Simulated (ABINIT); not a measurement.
Planning a run of ABINIT 10.8.3 on AlP (F-43m). The input:

```
acell 3*1.0 Angstrom
rprim 
  -0.000000000000 2.736483713000 2.736483713000
  2.736483713000 -0.000000000000 2.736483713000
  2.736483713000 2.736483713000 -0.000000000000
ntypat 2
znucl 13 15
natom 2
typat 1 2
xred 
  0.000000000000 0.000000000000 0.000000000000
  0.750000000000 0.750000000000 0.750000000000
pp_dirpath "pseudos"
pseudos "Al.upf, P.upf"
ecut 18
ngkpt 6 6 6
nshiftk 1
shiftk 0 0 0
kptopt 1
chksymbreak 0
istwfk *1
occopt 1
irdwfk 1
optdriver 3
nband 158
ecuteps 8
inclvkb 2
awtr 1
symchi 1
indata_prefix "in"
outdata_prefix "out"
tmpdata_prefix "tmp"
```

```sh
OMP_NUM_THREADS=1 mpirun -n 8 abinit run.abi > log
```

Question: Estimate wall time and host memory on 8 MPI ranks of Intel Xeon Platinum 8488C (Sapphire Rapids), shared host.

It took 45 s; on shared hardware allow 22 s to 89 s. Peak host memory was 1.5 GiB.

[Paths, hosts, dates, memory and timing lines, banners, echoed tables and standing remarks are left out of the program output.]

[Logs are printed without paths, hosts, clocks, repeated set-up lines and the standing remarks that a program may print on its own settings, such as how far it seeks lower states.]

[Runs of the session that timed out or met a known fault of the program may be left out.]

[Hosts, paths, dates, database ids (printed as entryN), source tags and the programs' standing remarks are cut or masked in the printed files.]

[G0W0 gaps are taken among the corrected bands and points alone; a level outside them can change the order at an edge.]

[Where the unnamed code stands beside ABINIT at settings called matched, ABINIT's density can come from a denser mesh and the files from another edition; pairs whose starting gaps differed by over 0.03 eV were left out, so agreement reads better than it is.]
